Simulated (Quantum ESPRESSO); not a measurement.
# SiC (Moissanite): potentials for phonons, part 3 of 3

Wanted: the same phonon run on SiC (Moissanite) at several levels.

Quantum ESPRESSO 7.5; DFT LDA, scalar-relativistic, plane waves, PseudoDojo norm-conserving pseudopotentials.

So far, highest mode moved by the LO-TO term (cm⁻¹): step 7 (modes along a direction of q (1 0 0)) 972.

## 8. Modes along a direction of q (0 0 1)

The input, dynmat.in:

```
 &input
    fildyn='g.dyn',
    asr='crystal',
    fileig='dynmat.eig',
    q(1)=0.0,
    q(2)=0.0,
    q(3)=1.0,
 /
```

Started as:

```bash
> dynmat.x -in dynmat.in > dynmat.out
```

The program printed:

```text
[banners, grids, parts of the stress and lines that vanish by symmetry left out]
[banner, memory and clock lines left out]
Program DYNMAT v.7.5

     Reading Dynamical Matrix from file g.dyn
     ...Force constants read
     ...epsilon and Z* read
     Acoustic Sum Rule: || Z*(ASR) - Z*(orig)|| =    1.684649E-02
     Acoustic Sum Rule: ||dyn(ASR) - dyn(orig)||=    2.820687E-06

     Polarizability (A^3 units)
     multiply by 0.333695 for Clausius-Mossotti correction
        18.973343    0.000000    0.000000
         0.000000   18.973343   -0.000000
         0.000000   -0.000000   19.952343

     IR activities are in (D/A)^2/amu units

# mode   [cm-1]    [THz]      IR
    1      0.00    0.0000    0.0000
    2      0.00    0.0000    0.0000
[...]
11    843.18   25.2778    0.0000
   12    963.91   28.8972   45.5831

[end of the log left out, with the tail of the file of modes that dynmat.x writes under the same name]
```

Elapsed: 0.48 s, on 1 thread of Arm Neoverse N1, shared host.

Read from the output:

- highest mode moved by the LO-TO term: 963.9 cm⁻¹

Zone-centre frequencies as printed; negative means imaginary. Modes:

| mode | frequency (cm⁻¹) |
| --- | --- |
| 1 | 0 |
| 2 | 0 |
| 3 | 0 |
| 4 | 259 |
| 5 | 259 |
| 6 | 599 |
| 7 | 768.4 |
| 8 | 768.4 |
| 9 | 801.6 |
| 10 | 801.6 |
| 11 | 843.2 |
| 12 | 963.9 |

The field moves one mode, from 772 to 964 cm⁻¹; the others stay.

## 9. The LO-TO splitting (1 1 1)

The input, dynmat.in:

```
 &input
    fildyn='g.dyn',
    asr='crystal',
    fileig='dynmat.eig',
    q(1)=1.0,
    q(2)=1.0,
    q(3)=1.0,
 /
```

Started as:

```bash
> dynmat.x -in dynmat.in > dynmat.out
```

The program printed:

```text
[banners, grids, parts of the stress and lines that vanish by symmetry left out]
[banner, memory and clock lines left out]
Program DYNMAT v.7.5

     Reading Dynamical Matrix from file g.dyn
     ...Force constants read
     ...epsilon and Z* read
     Acoustic Sum Rule: || Z*(ASR) - Z*(orig)|| =    1.684649E-02
     Acoustic Sum Rule: ||dyn(ASR) - dyn(orig)||=    2.820687E-06

     Polarizability (A^3 units)
     multiply by 0.333695 for Clausius-Mossotti correction
        18.973343    0.000000    0.000000
         0.000000   18.973343   -0.000000
         0.000000   -0.000000   19.952343

     IR activities are in (D/A)^2/amu units

# mode   [cm-1]    [THz]      IR
    1     -0.00   -0.0000    0.0000
    2     -0.00   -0.0000    0.0000
[...]
11    843.18   25.2778    0.0000
   12    969.74   29.0721   41.4076

[end of the log left out, with the tail of the file of modes that dynmat.x writes under the same name]
```

Elapsed: 0.48 s, on 1 thread.

This step gave:

```yaml
highest_mode_moved_by_the_lo_to_term: 969.7 cm⁻¹
```

Zone-centre frequencies as printed; negative means imaginary. Modes:

| mode | frequency (cm⁻¹) |
| --- | --- |
| 1 | 0 |
| 2 | 0 |
| 3 | 0 |
| 4 | 259 |
| 5 | 259 |
| 6 | 599 |
| 7 | 768.4 |
| 8 | 768.4 |
| 9 | 781.6 |
| 10 | 801.6 |
| 11 | 843.2 |
| 12 | 969.7 |

The field moves 2 modes; the highest of them now lies at 970 cm⁻¹, where the highest that moved away lay at 802.

## 10. Relaxing the cell and atoms, LDA, JTH PAW

Each level has its own equilibrium cell, and frequencies belong to that cell.

The potential files change with the level, under the same file names as before.

This step: DFT LDA, scalar-relativistic, plane waves, JTH PAW pseudopotentials (Quantum ESPRESSO 7.5).

The input, relax.in:

```
 &control
    calculation='vc-relax',
    prefix='x',
    outdir='./tmp',
    pseudo_dir='./pseudo',
    tprnfor=.true.,
    tstress=.true.,
    forc_conv_thr=2.0d-05,
    etot_conv_thr=1.0d-07,
    nstep=40,
 /
 &system
    ibrav=4,
    celldm(1)=5.77131797,
    celldm(3)=1.64117875,
    nat=4,
    ntyp=2,
    ecutwfc=60,
    ecutrho=300.0,
    occupations='fixed',
    nbnd=10,
 /
 &electrons
    conv_thr=1.0d-11,
    mixing_beta=0.7,
    electron_maxstep=100,
 /
 &ions
 /
 &cell
    press_conv_thr=0.2,
 /
ATOMIC_SPECIES
 Si     28.0850  Si.upf
 C      12.0110  C.upf
ATOMIC_POSITIONS crystal
 Si     0.333333333   0.666666667   0.004596583
 Si     0.666666667   0.333333333   0.504596583
 C      0.333333333   0.666666667   0.380403417
 C      0.666666667   0.333333333   0.880403417
K_POINTS automatic
 9 9 6 0 0 0
```

Started as:

```bash
> OMP_NUM_THREADS=1 mpirun -n 8 pw.x -nk 8 -in relax.in > relax.out
```

The program printed:

```text
[banners, grids, parts of the stress and lines that vanish by symmetry left out]
[banner, memory and clock lines left out]
Program PWSCF v.7.5

[...]
kinetic-energy cutoff     =      60.0000  Ry
     charge density cutoff     =     300.0000  Ry
     scf convergence threshold =      1.0E-11
[...]
energy convergence thresh.=      1.0E-07
     force convergence thresh. =      2.0E-05
     press convergence thresh. =      2.0E-01
     Exchange-correlation= SLA PW NOGX NOGC
                           (   1   4   0   0   0   0   0)
[...]
12 Sym. Ops. (no inversion) found ( 6 have fractional translation)
[...]
number of k points=    48
[...]
End of self-consistent calculation
[...]
highest occupied, lowest unoccupied level (ev):     9.7152   11.8375
!    total energy              =    -125.02034267 Ry
[...]
press convergence thresh. =      2.0E-01
     Exchange-correlation= SLA PW NOGX NOGC
                           (   1   4   0   0   0   0   0)
[...]
12 Sym. Ops. (no inversion) found ( 6 have fractional translation)
[...]
number of k points=    48
[...]
End of self-consistent calculation
[...]
highest occupied, lowest unoccupied level (ev):     9.7079   11.8307
!    total energy              =    -125.02034375 Ry
[...]
convergence has been achieved in  13 iterations
[...]
atom    1 type  1   force =    -0.00000000   -0.00000000    0.00001060
     atom    2 type  1   force =    -0.00000000   -0.00000000    0.00001060
     atom    3 type  2   force =     0.00000000    0.00000000   -0.00001060
     atom    4 type  2   force =    -0.00000000    0.00000000   -0.00001060
     Total force =     0.000021     Total SCF correction =     0.000000
[...]
total   stress  (Ry/bohr**3)                   (kbar)     P=       -0.00
[...]
XML data file, charge density, pseudopotentials, collected wavefunctions
```

It took 21 s on 8 MPI ranks; 2.7 min of CPU time.

Little changed from the start: no atom moved by 0.005 Å and no cell edge by 0.1 %.

Numbers from this step:

```yaml
volume_per_atom: 10.13 Å³
pressure: -3.33e-4 GPa
gap_on_the_k_mesh: 2.123 eV
```

## 11. Ground state, LDA, JTH PAW

The input, scf.in:

```
 &control
    calculation='scf',
    prefix='x',
    outdir='./tmp',
    pseudo_dir='./pseudo',
    tprnfor=.true.,
    tstress=.true.,
 /
 &system
    ibrav=4,
    celldm(1)=5.77233569,
    celldm(3)=1.64125831,
    nat=4,
    ntyp=2,
    ecutwfc=50.0,
    ecutrho=250.0,
    occupations='fixed',
    nbnd=10,
 /
 &electrons
    conv_thr=1.0d-12,
    mixing_beta=0.7,
    electron_maxstep=100,
 /
ATOMIC_SPECIES
 Si     28.0850  Si.upf
 C      12.0110  C.upf
ATOMIC_POSITIONS crystal
 Si     0.333333333   0.666666667   0.004600691
 Si     0.666666667   0.333333333   0.504600691
 C      0.333333333   0.666666667   0.380399309
 C      0.666666667   0.333333333   0.880399309
K_POINTS automatic
 9 9 6 0 0 0
```

Started as:

```bash
> OMP_NUM_THREADS=1 mpirun -n 8 pw.x -nk 8 -in scf.in > scf.out
```

The program printed:

```text
[banners, grids, parts of the stress and lines that vanish by symmetry left out]
[banner, memory and clock lines left out]
Program PWSCF v.7.5

[...]
kinetic-energy cutoff     =      50.0000  Ry
     charge density cutoff     =     250.0000  Ry
     scf convergence threshold =      1.0E-12
[...]
Exchange-correlation= SLA PW NOGX NOGC
                           (   1   4   0   0   0   0   0)
[...]
12 Sym. Ops. (no inversion) found ( 6 have fractional translation)
[...]
number of k points=    48
[...]
End of self-consistent calculation
[...]
highest occupied, lowest unoccupied level (ev):     9.7082   11.8308
!    total energy              =    -125.01984224 Ry
[...]
convergence has been achieved in  13 iterations
[...]
atom    1 type  1   force =     0.00000000    0.00000000    0.00002940
     atom    2 type  1   force =     0.00000000   -0.00000000    0.00002940
     atom    3 type  2   force =    -0.00000000   -0.00000000   -0.00002940
     atom    4 type  2   force =     0.00000000    0.00000000   -0.00002940
     Total force =     0.000059     Total SCF correction =     0.000000
[...]
total   stress  (Ry/bohr**3)                   (kbar)     P=       -0.60
[...]
XML data file, charge density, pseudopotentials, collected wavefunctions
```

Wall time 5.9 s (8 MPI ranks); 46 s of CPU time.

This step gave:

```yaml
pressure: -0.05967 GPa
```

## 12. Zone-centre response, LDA, JTH PAW

It starts from a fresh copy of the ground state of step 11.

The input, ph.in:

```
phonons
 &inputph
    prefix='x',
    outdir='./tmp',
    fildyn='g.dyn',
    tr2_ph=1.0d-18,
    epsil=.true.,
 /
0.000000000000 0.000000000000 0.000000000000
```

Started as:

```bash
> OMP_NUM_THREADS=1 mpirun -n 8 ph.x -nk 8 -in ph.in > ph.out
```

The program printed:

```text
[banners, grids, parts of the stress and lines that vanish by symmetry left out]
[banner, memory and clock lines left out]
Program PHONON v.7.5

[...]
Exchange-correlation= PW
                           (   1   4   0   0   0   0   0)
[...]
kinetic-energy cut-off    =      50.0000  Ry
     charge density cut-off    =     250.0000  Ry
     convergence threshold     =      1.0E-18
[...]
Exchange-correlation= PW
                           (   1   4   0   0   0   0   0)
[...]
q = (   0.0000000   0.0000000   0.0000000 )
     13 Sym.Ops. (with q -> -q+G )
     G cutoff =  211.0005  (  18341 G-vectors)     FFT grid: ( 30, 30, 48)
     G cutoff =  168.8004  (  12997 G-vectors)  smooth grid: ( 25, 25, 48)
     number of k points=    48
[...]
Mode symmetry, C_6v (6mm)  point group:
[...]
Dielectric constant
[...]
End of electric fields calculation
          Dielectric constant in cartesian axis
[...]
freq (    2) =      -0.237318 [THz] =      -7.916065 [cm-1]
     freq (    3) =      -0.207512 [THz] =      -6.921864 [cm-1]
     freq (    4) =       7.740384 [THz] =     258.191411 [cm-1]
     freq (    5) =       7.740384 [THz] =     258.191411 [cm-1]
     freq (    6) =      17.956684 [THz] =     598.970491 [cm-1]
     freq (    7) =      23.057637 [THz] =     769.119998 [cm-1]
     freq (    8) =      23.057637 [THz] =     769.119998 [cm-1]
     freq (    9) =      23.162583 [THz] =     772.620590 [cm-1]
     freq (   10) =      24.060094 [THz] =     802.558338 [cm-1]
     freq (   11) =      24.060094 [THz] =     802.558338 [cm-1]
     freq (   12) =      25.256009 [THz] =     842.449790 [cm-1]
[...]
Mode symmetry, C_6v (6mm)  point group:
     freq (   1-   2) =         -7.9  [cm-1]   --> E_1             I+R
     freq (   3-   3) =         -6.9  [cm-1]   --> A_1             I+R
     freq (   4-   5) =        258.2  [cm-1]   --> E_2             R
     freq (   6-   6) =        599.0  [cm-1]   --> B_1
     freq (   7-   8) =        769.1  [cm-1]   --> E_2             R
     freq (   9-   9) =        772.6  [cm-1]   --> A_1             I+R
     freq (  10-  11) =        802.6  [cm-1]   --> E_1             I+R
     freq (  12-  12) =        842.4  [cm-1]   --> B_1
```

Elapsed: 1.7 min, on 8 MPI ranks.

Read from the output:

* miss of the charge sum rule: 0.02410 e
* largest acoustic frequency at the zone centre before the sum rule: -7.92 cm⁻¹
* highest optical zone-centre mode (no LO-TO term): 842.5 cm⁻¹
* lowest optical zone-centre mode: 258.2 cm⁻¹
* mean high-frequency dielectric constant: 7.046
* largest Born charge in size (third of the trace): 2.744 e

Born charge (rows field, columns displacement), before the sum rule (e), principal values of the symmetric part by kind of site:

| atom | atoms with these values | low | middle | high | mean |
| --- | --- | --- | --- | --- | --- |
| Si1 | 2 | 2.67 | 2.67 | 2.87 | 2.74 |
| C3 | 2 | -2.87 | -2.68 | -2.68 | -2.74 |

In full for Si1:

```
2.67 0.00 0.00
0.00 2.67 0.00
0.00 0.00 2.87
```

The acoustic modes at Γ come out as far as 7.9 cm⁻¹ from zero, where they should vanish, a small numerical error; the Born charges miss their sum rule by 0.024 e, which is fair.

## 13. Zone-centre analysis, LDA, JTH PAW

The input, dynmat.in:

```
 &input
    fildyn='g.dyn',
    asr='crystal',
    fileig='dynmat.eig',
    lperm=.true.,
 /
```

Started as:

```bash
> dynmat.x -in dynmat.in > dynmat.out
```

The program printed:

```text
[banners, grids, parts of the stress and lines that vanish by symmetry left out]
[banner, memory and clock lines left out]
Program DYNMAT v.7.5

     Reading Dynamical Matrix from file g.dyn
     ...Force constants read
     ...epsilon and Z* read
     Acoustic Sum Rule: || Z*(ASR) - Z*(orig)|| =    1.705128E-02
     Acoustic Sum Rule: ||dyn(ASR) - dyn(orig)||=    2.763319E-04
     A direction for q was not specified:TO-LO splitting will be absent

     Polarizability (A^3 units)
     multiply by 0.331634 for Clausius-Mossotti correction
        19.165318   -0.000000   -0.000000
        -0.000000   19.165318    0.000000
[...]
IR activities are in (D/A)^2/amu units

# mode   [cm-1]    [THz]      IR
    1     -0.00   -0.0000    0.0000
    2      0.00    0.0000    0.0000
[...]
11    802.60   24.0614   39.2403
   12    842.45   25.2560    0.0000

Electronic dielectric permittivity tensor (relative, adimensional)
[...]
... with zone-center polar mode contributions
[...]
0.000000   10.152260    0.000000
        -0.000000    0.000000   11.231146

[end of the log left out, with the tail of the file of modes that dynmat.x writes under the same name]
```

The job ended after 0.48 s (1 thread).

Read from the output:

```yaml
mean_static_dielectric_constant: 10.51
```

Unit eigenvectors of the mass-weighted matrix after the sum rule; no LO-TO term. The modes at Γ (shares of kinetic energy by element, %):

| mode | frequency (cm⁻¹) | symmetry | Si % | C % |
| --- | --- | --- | --- | --- |
| 1 | 0.0 | acoustic | 70 | 30 |
| 2 | 0.0 | acoustic | 70 | 30 |
| 3 | 0.0 | acoustic | 70 | 30 |
| 4 | 258.2 | E2 | 74 | 26 |
| 5 | 258.2 | E2 | 74 | 26 |
| 6 | 599.0 | B1 | 100 | 0 |
| 7 | 769.1 | E2 | 26 | 74 |
| 8 | 769.1 | E2 | 26 | 74 |
| 9 | 772.7 | A1 | 30 | 70 |
| 10 | 802.6 | E1 | 30 | 70 |
| 11 | 802.6 | E1 | 30 | 70 |
| 12 | 842.4 | B1 | 0 | 100 |

With LDA and JTH PAW the highest optical mode lies at 842 cm⁻¹, -0.1 % from the first level, in a cell 0.1 % larger.

## 14. The ladder

Crystal sum rule. Levels:

| functional | potentials | ecutwfc (Ry) | k mesh | volume (Å³/atom) | pressure (GPa) | gap (eV) | optical mode 1 (cm⁻¹) | optical mode 2 (cm⁻¹) | optical mode 3 (cm⁻¹) | optical mode 4 (cm⁻¹) | optical mode 5 (cm⁻¹) | optical mode 6 (cm⁻¹) | optical mode 7 (cm⁻¹) | optical mode 8 (cm⁻¹) | optical mode 9 (cm⁻¹) | mean ε∞ | CPU time (s) |
| --- | --- | --- | --- | --- | --- | --- | --- | --- | --- | --- | --- | --- | --- | --- | --- | --- | --- |
| LDA | PseudoDojo norm-conserving | 82 | 9x9x6 | 10.12 | -0.08 | 2.14 | 259 | 259 | 599 | 768.4 | 768.4 | 771.5 | 801.6 | 801.6 | 843.2 | 6.99 | 1839 |
| LDA | JTH PAW | 50 | 9x9x6 | 10.13 | -0.06 | 2.123 | 258.2 | 258.2 | 599 | 769.1 | 769.1 | 772.7 | 802.6 | 802.6 | 842.5 | 7.046 | 856.7 |

## 15. What came out

| Quantity | Value |
| --- | --- |
| space group after relaxation | P6_3mc |
| volume per atom | 10.1 Å³ |
| gap on the k-mesh | 2.14 eV |
| highest optical zone-centre mode (no LO-TO term) | 843.2 cm⁻¹ |
| lowest optical zone-centre mode | 259.0 cm⁻¹ |
| highest mode moved by the LO-TO term | 972.4 cm⁻¹ |
| mean high-frequency dielectric constant | 6.99 |
| largest Born charge in size (third of the trace) | 2.76 e |
| mean static dielectric constant | 10.5 |
| imaginary optical modes at the zone centre, first level (no q mesh in this session) | none |
| highest listed optical mode, LDA with PseudoDojo NC | 843.2 cm⁻¹ |
| highest listed optical mode, LDA with JTH PAW | 842.5 cm⁻¹ |

What this shows: Counted from their means, the levels span 0.1 % in volume and 0.1 % in the highest listed mode, with one functional throughout. Left out of this account: PBE+D3(BJ) with GBRV ultrasoft, since it is gradient-corrected and no frozen-mode check or second program bears its response out; PBE with PseudoDojo NC, since it is gradient-corrected and no frozen-mode check or second program bears its response out; Wu-Cohen GGA with GBRV ultrasoft, since it is gradient-corrected and no frozen-mode check or second program bears its response out; vdW-DF-cx with GBRV ultrasoft, since it is gradient-corrected and no frozen-mode check or second program bears its response out. What is said of the levels holds for those shown. At the LDA level the optical modes of SiC (Moissanite) at the zone centre (no LO-TO term) run from 259 to 843 cm⁻¹. Along the directions run, the highest mode that the macroscopic field moves lies at 972 cm⁻¹. Lattice motion raises the mean dielectric constant from 6.990 to 10.50. Of the 9 optical modes, 4 are Raman active alone, 2 are silent and 3 are both infrared and Raman active. These are harmonic frequencies at zero temperature: anharmonic shifts and linewidths and thermal expansion are left out.

[Host names and launcher messages were left out of these logs when they were recorded.]

[Logs are printed without paths, hosts, clocks, repeated set-up lines and the standing remarks that a program may print on its own settings, such as how far it seeks lower states.]

[Hosts, paths, dates, database ids (printed as entryN), source tags and the programs' standing remarks are cut or masked in the printed files.]
